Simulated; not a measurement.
**YMnSi: parallel and opposed starts**

A self-consistent run ends on one state, which hangs on the start. Several orders of YMnSi are therefore started and their energies compared.

Calculated with an electronic-structure code; LDA; plane-wave spin-polarised DFT, collinear, default PAW files, self-consistent single point.

**1. Set-up**

It takes space group P4/nmm (No. 129, tetragonal). The conventional cell has a = 3.900 Å, b = 3.900 Å, c = 7.299 Å, α = 90.00°, β = 90.00°, γ = 90.00°. Nearest to Y lie 5 Si at 2.92 to 3.37 Å and 4 Mn at 3.13 Å. Nearest to Mn lie 4 Si at 2.45 Å and 4 Mn at 2.76 Å and 4 Y at 3.13 Å. Nearest to Si lie 4 Mn at 2.45 Å and 5 Y at 2.92 to 3.37 Å. Farther neighbours are not listed.

Coordinates:

```
Y Mn Si
1.0
     3.89978    0.00000    0.00000
     0.00000    3.89978    0.00000
     0.00000    0.00000    7.29856
Y Mn Si
2 2 2
Direct
  0.50000 0.00000 0.66492
  0.00000 0.50000 0.33508
  0.00000 0.00000 0.00000
  0.50000 0.50000 0.00000
  0.00000 0.50000 0.79691
  0.50000 0.00000 0.20309
```

**2. Run 1 (ferro ++)**

The density is converged from the given moments; the state reached depends on that start.

All moments start parallel, the simplest order.

The input, input.yaml:

```yaml
crystal:
  lattice:
    - [3.89978337, 0.0, 0.0]
    - [0.0, 3.89978337, 0.0]
    - [0.0, 0.0, 7.29856284]
  atoms:
    - { symbol: "Y", position: [0.5, 0.0, 0.66491961] }
    - { symbol: "Y", position: [0.0, 0.5, 0.33508039] }
    - { symbol: Mn, position: [0.0, 0.0, 0.0], spin: 3.5 }
    - { symbol: Mn, position: [0.5, 0.5, 0.0], spin: 3.5 }
    - { symbol: Si, position: [0.0, 0.5, 0.79690784] }
    - { symbol: Si, position: [0.5, 0.0, 0.20309216] }
magnetization:
  spin_polarized: true
kpoints:
  mp_grid: { grid: [12, 12, 6] }
hamiltonian:
  xc: lda
scf:
  occupations: { method: fermi_dirac, width: 0.05 }
  lower_state_search: "off"
checkpoint:
  write: ground.run
  compress: false
  write_wavefunctions: false
  write_every: 100000
```

Started as:

```bash
dft run input.yaml --threads 4 --pin off --max-ram 8192MiB --backend cpu --events-out ev --progress --plain --runs-dir out
```

Numbers of over 12 decimals in the logs are rounded to 6 here.

Output:

```text
Engine: dft, aarch64-unknown-linux-gnu
Pseudopotentials: kind: paw
Pseudopotential: Y, paw, valence charge 11, recommended cutoff 420 eV (normal), Y.paw
Pseudopotential: Mn, paw, valence charge 15, recommended cutoff 420 eV (normal), Mn.paw
Pseudopotential: Si, paw, valence charge 4, recommended cutoff 420 eV (normal), Si.paw
Functional definition: SPW92
  exchange = slater_x
  correlation = pw_c
Crystal: 6 atoms, lattice volume = 110.999 Å³
Basis set: ecut = 420 eV, 2169 PW (Γ)
Bands: 41, of which v1, the nominal top of the filled ones, is band 30 counted from 1 (29 counted from 0)
Symmetry: 16 space group operations
Space group: P4/nmm (ITA 129), of the structure as read, at distance tolerance 4.8e-5 Å
Magnetic group: BNS 129.411 (UNI 1071), of the structure as read, at distance tolerance 4.8e-5 Å
k-points: 112 of 864
Non-local potential: Y, projectors of the file, l = 0: 3, l = 1: 2, l = 2: 2, l = 3: 1
Non-local potential: Mn, projectors of the file, l = 0: 3, l = 1: 2, l = 2: 3, l = 3: 1
Non-local potential: Si, projectors of the file, l = 0: 2, l = 1: 2, l = 2: 2
PAW form: soft (Blöchl's): semilocal exchange-correlation on the pseudo side does not see the compensation charge
PAW frozen core: Y, regenerated for the run's functional, and the local potential with it (the file was generated under x = pbe(κ = 0.804, μ = 0.219515), c = pbe(β = 0.066725))
PAW frozen core: Mn, regenerated for the run's functional, and the local potential with it (the file was generated under x = pbe(κ = 0.804, μ = 0.219515), c = pbe(β = 0.066725))
PAW frozen core: Si, regenerated for the run's functional, and the local potential with it (the file was generated under x = pbe(κ = 0.804, μ = 0.219515), c = pbe(β = 0.066725))
PAW one-centre angular grid: Y, 590 points (default); XC on 64 Gauss nodes
PAW one-centre angular grid: Mn, 590 points (default); XC on 64 Gauss nodes
PAW one-centre angular grid: Si, 110 points (default); XC on 64 Gauss nodes
Initial density: superposition of atomic densities (chi_scale 0.1, normalization cell)
Starting moments: Σ|m| = 7 μB on 2 of 6 sites
Initial wavefunctions: pseudopotential atomic-orbital guess
Functional: x = slater, c = lda
SCF iter   1: F=—  HF=-16396.268595 eV  |F-HF|=—  |Δ(HF+E_count)|=         —  Δρ=7.39e-2 (↑2.47e-2 ↓7.39e-2)  dr2=2.64e1  dr2_m=1.97e0  M=4.486 μB ∫|m|=5.036 μB  β_m=0.30  ethr=3.10e-3  ⟨swp⟩=6.2  Hψ=36417  notcnv=0  defer=3
preconditioner: auto → Kerker (q_TF=auto, 2.462 Å⁻¹)  [metal: Δε(μ)=0.009 eV  Ē_g=11.186 eV  σ=0.050 eV  W_gap=0.04  n_scr=36 (ndim 8)  ℏωp=22.3 eV  f_vac=0.000  D(μ)=4.23/eV (n_scr^D=38)]
spin=Collinear: Kerker preconditioning applied to the charge; magnetization (m = ρ↑ − ρ↓) channel mixes plain (no charge-response kernel on spin).
SCF iter   2: F=—  HF=-16395.092536 eV  |F-HF|=—  |Δ(HF+E_count)|=    1.18e0  Δρ=7.04e-2 (↑7.04e-2 ↓3.62e-2)  dr2=6.07e0  dr2_m=2.54e0  M=4.201 μB ∫|m|=5.114 μB  β_m=0.30  ethr=3.10e-3  ⟨swp⟩=3.0  Hψ=15690  notcnv=0  defer=613
SCF iter   3: F=—  HF=-16394.514509 eV  |F-HF|=—  |Δ(HF+E_count)|=   5.78e-1  Δρ=5.26e-2 (↑3.72e-2 ↓5.26e-2)  dr2=6.69e0  dr2_m=1.92e0  M=4.316 μB ∫|m|=5.210 μB  β_m=0.30  ethr=3.10e-3  ⟨swp⟩=2.3  Hψ=13342  notcnv=0  defer=609
SCF iter   4: F=—  HF=-16393.938035 eV  |F-HF|=—  |Δ(HF+E_count)|=   5.76e-1  Δρ=3.98e-2 (↑3.98e-2 ↓2.69e-2)  dr2=1.25e0  dr2_m=1.09e0  M=4.660 μB ∫|m|=5.806 μB  β_m=0.30  ethr=3.10e-3  ⟨swp⟩=3.2  Hψ=16366  notcnv=0  defer=457
SCF iter   5: F=—  HF=-16394.021820 eV  |F-HF|=—  |Δ(HF+E_count)|=   8.38e-2  Δρ=3.65e-2 (↑2.88e-2 ↓3.65e-2)  dr2=6.47e-1  dr2_m=1.08e0  M=4.218 μB ∫|m|=5.355 μB  β_m=0.30  ethr=2.08e-3  ⟨swp⟩=2.5  Hψ=11846  notcnv=0  defer=464
Mixer restart at iter 5: flushing history
spin-set hold released at iteration 5 (the charge has settled, or the pull on large starting moments outlasts its swing): the magnetisation degrees of freedom join the quasi-Newton model from the next iteration; the mixer history was flushed
SCF iter   6: F=—  HF=-16394.111105 eV  |F-HF|=—  |Δ(HF+E_count)|=   8.93e-2  Δρ=2.97e-2 (↑2.97e-2 ↓2.28e-2)  dr2=1.58e-1  dr2_m=6.94e-1  M=4.147 μB ∫|m|=5.270 μB  β_m=0.65  ethr=1.08e-3  ⟨swp⟩=2.1  Hψ=11720  notcnv=0  defer=468
SCF iter   7: F=—  HF=-16394.595600 eV  |F-HF|=—  |Δ(HF+E_count)|=   4.84e-1  Δρ=4.31e-2 (↑1.72e-2 ↓4.31e-2)  dr2=6.46e0  dr2_m=1.84e-1  M=3.782 μB ∫|m|=4.624 μB  β_m=0.31  ethr=2.64e-4  ⟨swp⟩=3.7  Hψ=20377  notcnv=0  defer=474  recentre
SCF iter   8: F=—  HF=-16394.239883 eV  |F-HF|=—  |Δ(HF+E_count)|=   3.56e-1  Δρ=1.16e-2 (↑1.16e-2 ↓9.25e-3)  dr2=4.85e-2  dr2_m=1.09e-1  M=3.914 μB ∫|m|=4.887 μB  β_m=0.55  ethr=2.64e-4  ⟨swp⟩=3.4  Hψ=20936  notcnv=0  defer=447
SCF iter   9: F=—  HF=-16394.260174 eV  |F-HF|=—  |Δ(HF+E_count)|=   2.03e-2  Δρ=1.96e-3 (↑8.79e-4 ↓1.96e-3)  dr2=1.48e-2  dr2_m=9.01e-4  M=3.720 μB ∫|m|=4.607 μB  β_m=0.52  ethr=8.08e-5  ⟨swp⟩=2.2  Hψ=15043  notcnv=0  defer=446
SCF iter  10: F=—  HF=-16394.259872 eV  |F-HF|=—  |Δ(HF+E_count)|=   3.02e-4  Δρ=3.99e-4 (↑3.08e-4 ↓3.99e-4)  dr2=4.78e-4  dr2_m=6.95e-5  M=3.712 μB ∫|m|=4.591 μB  β_m=0.72  ethr=2.47e-5  ⟨swp⟩=1.5  Hψ=9142  notcnv=0  defer=446
SCF iter  11: F=—  HF=-16394.259896 eV  |F-HF|=—  |Δ(HF+E_count)|=   2.41e-5  Δρ=1.60e-4 (↑1.60e-4 ↓1.01e-4)  dr2=7.76e-5  dr2_m=3.95e-6  M=3.716 μB ∫|m|=4.591 μB  β_m=0.75  ethr=7.97e-7  ⟨swp⟩=1.5  Hψ=9084  notcnv=0  defer=446
SCF iter  12: F=—  HF=-16394.259892 eV  |F-HF|=—  |Δ(HF+E_count)|=   4.02e-6  Δρ=4.82e-5 (↑4.39e-5 ↓4.82e-5)  dr2=1.56e-5  dr2_m=9.01e-8  M=3.715 μB ∫|m|=4.587 μB  β_m=0.88  ethr=1.29e-7  ⟨swp⟩=1.9  Hψ=10789  notcnv=0  defer=446
SCF iter  13: F=—  HF=-16394.259892 eV  |F-HF|=—  |Δ(HF+E_count)|=   6.23e-7  Δρ=7.50e-6 (↑7.50e-6 ↓5.54e-6)  dr2=1.79e-7  dr2_m=8.68e-9  M=3.715 μB ∫|m|=4.588 μB  β_m=0.92  ethr=2.60e-8  ⟨swp⟩=1.0  Hψ=8758  notcnv=0  defer=446
SCF iter  14: F=—  HF=-16394.259892 eV  |F-HF|=—  |Δ(HF+E_count)|=   2.65e-9  Δρ=5.82e-6 (↑5.68e-6 ↓5.82e-6)  dr2=2.89e-7  dr2_m=8.94e-10  M=3.715 μB ∫|m|=4.588 μB  β_m=0.92  ethr=1.67e-10  ⟨swp⟩=3.0  Hψ=18697  notcnv=0
SCF iter  15: F=-16394.259892 eV  HF=-16394.259892 eV  |F-HF|=6.85e-9  |Δ(HF+E_count)|=   1.44e-8  Δρ=1.09e-6 (↑1.09e-6 ↓7.30e-7)  dr2=8.63e-9  dr2_m=2.63e-10  M=3.715 μB ∫|m|=4.588 μB  ethr=1.67e-10  ⟨swp⟩=1.2  Hψ=18893  notcnv=0
SCF 1 converged in 15 iterations: F = -16394.259892 eV  dr2 = 8.63e-9
  greatest PAW one-centre occupation: 1.001 electrons in one spin orbital (limit 2), on the Mn atom at site 3 (counted from 0), in its partial waves of l = 1
SCF converged after 15 iterations
Magnetization: 3.7148 μB (31.8574 up, 28.1426 down)
Absolute magnetization: 4.5886 μB (∫|ρ↑−ρ↓|, with the PAW one-centre terms)
Spin contamination: 0.3786 ħ² per cell (⟨S²⟩ above its minimum at these occupations)
Per-site moments (μB) at R_I (Å): [(-0.049104, 1.204906), (-0.049104, 1.204906), (1.930788, 1.010350), (1.930788, 1.010350), (-0.053577, 1.010350), (-0.053577, 1.010350)]
Free energy (F): -16394.259892 eV
Harris-Foulkes:  -16394.259892 eV  (|F-HF|=6.85e-9)
Internal energy: -16394.215795 eV  (E = F + TS)
E sigma→0 (E₀):  -16394.237843 eV
Entropy (-TS):   -0.044097 eV (-7.349 meV/atom)
Fermi energy:    11.611690 eV
--- Per-component energies (eV) ---
  E_band       = -691.515043
  E_kinetic    = 1308.687219
  E_local      = -7161.852368  (includes V_loc(G=0)·N_el)
  E_nonlocal   = 650.668616
  E_hartree    = 3006.632649
  E_xc         = -682.864886
  E_vxc        = -787.172523  (∫ρ·V_xc dr)
  E_paw        = -8904.824910  (= ΣΔE_a)
  E_vpaw       = -715.117966  (= ΣTr[D̂ρ^β])
  E_aug_tail   = -0.000004  (compensation charges beyond the density's cutoff)
  E_ewald      = -4612.257849
  E_core_change = 1.595739  (= ΣΔE_core)
  E_smearing   = -0.044097  (= −TS)
  E_closure    = -0.000000  (closes the sum)
  Σ components = -16394.259892   (vs F -16394.259892, Δ=0.00e0)
```

It took 23 s on 4 threads of Arm Neoverse V1, shared host; peak memory 0.89 GiB; 88 s of CPU time.

Site moment by atom:

| atom | site moment (μB) |
| --- | --- |
| Y1 | -0.05 |
| Y2 | -0.05 |
| Mn3 | 1.93 |
| Mn4 | 1.93 |
| Si5 | -0.05 |
| Si6 | -0.05 |

The run ends ferromagnetic, with moments up to 1.93 μB.

**3. Order 2, typed as antiferro +−**

Opposed moments come next; the k mesh has the same density, so that energies compare.

input.yaml, as its differences from that of step 2:

```diff
@@ -9,3 +9,3 @@
     - { symbol: Mn, position: [0.0, 0.0, 0.0], spin: 3.5 }
-    - { symbol: Mn, position: [0.5, 0.5, 0.0], spin: 3.5 }
+    - { symbol: Mn, position: [0.5, 0.5, 0.0], spin: -3.5 }
     - { symbol: Si, position: [0.0, 0.5, 0.79690784] }
```

Output:

```text
[...]
Crystal: 6 atoms, lattice volume = 110.999 Å³
Basis set: ecut = 420 eV, 2169 PW (Γ)
Bands: 41, of which v1, the nominal top of the filled ones, is band 30 counted from 1 (29 counted from 0)
Symmetry: 8 space group operations
[...]
k-points: 112 of 864 (time reversal used)
[...]
Starting moments: Σ|m| = 7 μB on 2 of 6 sites
Starting magnetic order: antiferromagnet; an inversion exchanges its spin sublattices: spin-degenerate at every k-point
[...]
SCF iter   1: F=—  HF=-16396.279222 eV  |F-HF|=—  |Δ(HF+E_count)|=         —  Δρ=5.48e-2 (↑5.48e-2 ↓5.48e-2)  dr2=2.80e1  dr2_m=1.80e0  M=-0.000 μB ∫|m|=5.202 μB  β_m=0.30  ethr=3.10e-3  ⟨swp⟩=5.9  Hψ=36592  notcnv=0  defer=50
[...]
SCF iter  17: F=-16394.106637 eV  HF=-16394.106637 eV  |F-HF|=6.59e-9  |Δ(HF+E_count)|=   5.97e-7  Δρ=1.35e-6 (↑1.24e-6 ↓1.35e-6)  dr2=7.64e-9  dr2_m=2.77e-10  M=0.000 μB ∫|m|=4.772 μB  ethr=4.42e-11  ⟨swp⟩=1.0  Hψ=26239  notcnv=0
SCF 1 converged in 17 iterations: F = -16394.106637 eV  dr2 = 7.64e-9
[...]
SCF converged after 17 iterations
an eigenvalue changed by more than its tolerance at an iteration that met the thresholds in force, so the SCF went on 2 times, its first undamped step at iteration 15: the last check found none over its tolerance
Magnetization: 0.0001 μB (30.0000 up, 30.0000 down)
Absolute magnetization: 4.7733 μB (∫|ρ↑−ρ↓|, with the PAW one-centre terms)
[...]
Per-site moments (μB) at R_I (Å): [(4.4839808052220805e-6, 1.204906), (4.483980805046442e-6, 1.204906), (2.028378, 1.010350), (-2.028321, 1.010350), (-8.074419581937126e-7, 1.010350), (-8.074419582395376e-7, 1.010350)]
Free energy (F): -16394.106637 eV
[...]
Internal energy: -16394.040544 eV  (E = F + TS)
E sigma→0 (E₀):  -16394.073591 eV
Entropy (-TS):   -0.066092 eV (-11.015 meV/atom)
Fermi energy:    11.678472 eV
[...]
```

It took 51 s on 4 threads; peak memory 0.93 GiB.

Site moment by atom:

| atom | site moment (μB) |
| --- | --- |
| Y1 | 0.00 |
| Y2 | 0.00 |
| Mn3 | 2.03 |
| Mn4 | -2.03 |
| Si5 | 0.00 |
| Si6 | 0.00 |

The run ends antiferromagnetic, with moments up to 2.03 μB, 25.5 meV an atom above the first run in free energy.

**4. Run 3 (antiferro q=(1/2,1/2,0) +−+−)**

Wavevectors q are in fractions of the reciprocal vectors of the first cell as typed.

This order needs a doubled cell of 12 atoms.

input.yaml, the sections that differ from step 3:

```yaml
crystal:
  lattice:
    - [7.79956674, 0.0, 0.0]
    - [3.89978337, 3.89978337, 0.0]
    - [0.0, 0.0, 7.29856284]
  atoms:
    - { symbol: "Y", position: [0.25, 0.0, 0.66491961] }
    - { symbol: "Y", position: [0.75, 0.0, 0.66491961] }
    - { symbol: "Y", position: [0.75, 0.5, 0.33508039] }
    - { symbol: "Y", position: [0.25, 0.5, 0.33508039] }
    - { symbol: Mn, position: [0.0, 0.0, 0.0], spin: 3.5 }
    - { symbol: Mn, position: [0.5, 0.0, 0.0], spin: -3.5 }
    - { symbol: Mn, position: [0.0, 0.5, 0.0], spin: 3.5 }
    - { symbol: Mn, position: [0.5, 0.5, 0.0], spin: -3.5 }
    - { symbol: Si, position: [0.75, 0.5, 0.79690784] }
    - { symbol: Si, position: [0.25, 0.5, 0.79690784] }
    - { symbol: Si, position: [0.25, 0.0, 0.20309216] }
    - { symbol: Si, position: [0.75, 0.0, 0.20309216] }
kpoints:
  mp_grid: { grid: [6, 12, 6] }
# magnetization, hamiltonian, scf, checkpoint: as in step 3
```

Output:

```text
[...]
Crystal: 12 atoms, lattice volume = 221.998 Å³
Basis set: ecut = 420 eV, 4277 PW (Γ)
Bands: 81, of which v1, the nominal top of the filled ones, is band 60 counted from 1 (59 counted from 0)
Symmetry: 8 space group operations
[...]
k-points: 100 of 432
[...]
Starting moments: Σ|m| = 14 μB on 4 of 12 sites
[...]
Free energy (F): -32788.072960 eV
[...]
Internal energy: -32787.943858 eV  (E = F + TS)
E sigma→0 (E₀):  -32788.008409 eV
Entropy (-TS):   -0.129102 eV (-10.759 meV/atom)
Fermi energy:    11.595945 eV
[...]
[key lines of the parts left out:]
SCF converged after 14 iterations
Magnetization: 0.0000 μB (60.0000 up, 60.0000 down)
```

Elapsed: 44 s, on 4 threads; peak memory 2.2 GiB; 2.9 min of CPU time.

Site moment by atom:

| atom | site moment (μB) |
| --- | --- |
| Y1 | 0.00 |
| Y2 | 0.00 |
| Y3 | 0.00 |
| Y4 | 0.00 |
| Mn5 | 1.83 |
| Mn6 | -1.83 |
| Mn7 | 1.83 |
| Mn8 | -1.83 |
| Si9 | 0.00 |
| Si10 | 0.00 |
| Si11 | 0.00 |
| Si12 | 0.00 |

The run ends antiferromagnetic, with moments up to 1.83 μB, 37.2 meV an atom above the first run in free energy.

**5. Order 4, typed as antiferro q=(0,1/2,0) +−+−**

A self-consistent run from these starting moments shows which magnetic state they lead to.

The cell is doubled to 12 atoms to hold this order.

This run holds the same structure in another cell (a 7.800 → 3.900 Å, b 5.515 → 7.800 Å, γ 45.0 → 90.0°).

input.yaml, the sections that differ from step 4:

```yaml
crystal:
  lattice:
    - [3.89978337, 0.0, 0.0]
    - [0.0, 7.79956674, 0.0]
    - [0.0, 0.0, 7.29856284]
  atoms:
    - { symbol: "Y", position: [0.5, 0.0, 0.66491961] }
    - { symbol: "Y", position: [0.5, 0.5, 0.66491961] }
    - { symbol: "Y", position: [0.0, 0.25, 0.33508039] }
    - { symbol: "Y", position: [0.0, 0.75, 0.33508039] }
    - { symbol: Mn, position: [0.0, 0.0, 0.0], spin: 3.5 }
    - { symbol: Mn, position: [0.0, 0.5, 0.0], spin: -3.5 }
    - { symbol: Mn, position: [0.5, 0.25, 0.0], spin: 3.5 }
    - { symbol: Mn, position: [0.5, 0.75, 0.0], spin: -3.5 }
    - { symbol: Si, position: [0.0, 0.25, 0.79690784] }
    - { symbol: Si, position: [0.0, 0.75, 0.79690784] }
    - { symbol: Si, position: [0.5, 0.0, 0.20309216] }
    - { symbol: Si, position: [0.5, 0.5, 0.20309216] }
kpoints:
  mp_grid: { grid: [12, 6, 6] }
# magnetization, hamiltonian, scf, checkpoint: as in step 4
```

Output:

```text
[...]
Crystal: 12 atoms, lattice volume = 221.998 Å³
Basis set: ecut = 420 eV, 4335 PW (Γ)
Bands: 81, of which v1, the nominal top of the filled ones, is band 60 counted from 1 (59 counted from 0)
Symmetry: 4 space group operations
[...]
k-points: 140 of 432
[...]
Starting moments: Σ|m| = 14 μB on 4 of 12 sites
[...]
Free energy (F): -32788.307037 eV
[...]
Internal energy: -32788.213369 eV  (E = F + TS)
E sigma→0 (E₀):  -32788.260203 eV
Entropy (-TS):   -0.093668 eV (-7.806 meV/atom)
Fermi energy:    11.631116 eV
[...]
[key lines of the parts left out:]
SCF converged after 17 iterations
Magnetization: 0.0000 μB (60.0000 up, 60.0000 down)
```

Wall time 70 s (4 threads); peak memory 2.7 GiB.

The run ends antiferromagnetic, with moments up to 2.00 μB, 17.7 meV an atom above the first run in free energy.

**6. Energies of the orders**

Lowest of the starts tried; no proof of the ground state. Ranking, by row:

| typed order | final state | order kept | energy over the lowest (meV an atom) | energy (meV a magnetic atom) | largest moment (μB) | net moment (μB a cell) | atoms |
| --- | --- | --- | --- | --- | --- | --- | --- |
| ferro ++ | ferromagnetic | yes | 0 | 0 | 1.931 | 3.715 | 6 |
| antiferro q=(0,1/2,0) +-+- | antiferromagnetic | yes | 17.73 | 53.19 | 1.996 | 0 | 12 |
| antiferro +- | antiferromagnetic | yes | 25.54 | 76.63 | 2.028 | 0 | 6 |
| antiferro q=(1/2,1/2,0) +-+- | antiferromagnetic | yes | 37.23 | 111.7 | 1.827 | 0 | 12 |

**7. Do the couplings give these energies?**

Couplings from a run on the lowest state (constrained moments), the nearest shells, then any above a tenth of the largest J:

| pair | distance (Å) | mean J (meV) | range within the shell (meV) |
| --- | --- | --- | --- |
| Mn–Mn | 2.76 | -0.427 | 0 |
| Mn–Mn | 3.90 | 5.93 | 0 |
| Mn–Mn | 5.52 | 3.41 | 0 |
| Mn–Mn | 6.17 | 0.964 | 0 |
| Mn–Mn | 7.30 | -1.09 | 0 |
| Mn–Mn | 7.80 | 0.201 | 0.79 |
| Mn–Mn | 8.27 | 0.125 | 0.51 |
| Mn–Mn | 8.72 | -0.0519 | 0 |

With E = −Σ J e·e over ordered pairs, summed pair by pair out to 11.37 Å, the orders cost (meV a magnetic atom):

| typed order | self-consistent | from the couplings |
| --- | --- | --- |
| ferro ++ | 0.0 | 0.0 |
| antiferro q=(0,1/2,0) +-+- | 53.2 | 60.8 |
| antiferro +- | 76.6 | 13.4 |
| antiferro q=(1/2,1/2,0) +-+- | 111.7 | 60.3 |

**8. Summary of results**

| Quantity | Value |
| --- | --- |
| lowest state found | ferromagnetic (typed ferro ++) |
| largest site moment in that state | 1.93 μB |
| net moment a cell in that state | 3.71 μB |
| next state | antiferromagnetic, 53.2 meV a magnetic atom higher |

**Reading.** Of the runs that finished, the ferromagnetic state from the start «ferro ++» lies lowest, with moments up to 1.93 μB, 53 meV a magnetic atom below the next, an antiferromagnetic state. A coupling run on the lowest state with moments reads a negative rotation (-4.2 meV a cell at q = (0.00, 0.00, -0.50) of its cell, a point of a coarse mesh), so another order, collinear or not, may lie lower; for orders in the ranking the self-consistent energies outweigh this reading. The couplings rank the orders otherwise than the self-consistent runs; why was not tested.

To bear in mind: Only free energies at a smearing of 0.05 eV are compared; with states at the Fermi level the differences shift at zero width. Only 4 distinct collinear end states were compared; further patterns, canted and longer-period orders are not in the ranking. The cell is a computed entry of a database, at its computed volume; whether it is the phase that this substance takes at low temperature was not checked, so the results belong to this structure alone. The program's own search for lower states was off in the run that this rests on.

[Logs and program files are shortened in this print: banners, set-up blocks, solver, clock and traceback lines can be left out without a mark of their own.]

[Logs are printed without paths, hosts, clocks, repeated set-up lines and the standing remarks that a program may print on its own settings, such as how far it seeks lower states.]

[Hosts, paths, dates, database ids (printed as entryN), source tags and the programs' standing remarks are cut or masked in the printed files.]

[Where a cell is said to come from a database of computed structures, the database is the Materials Project.]
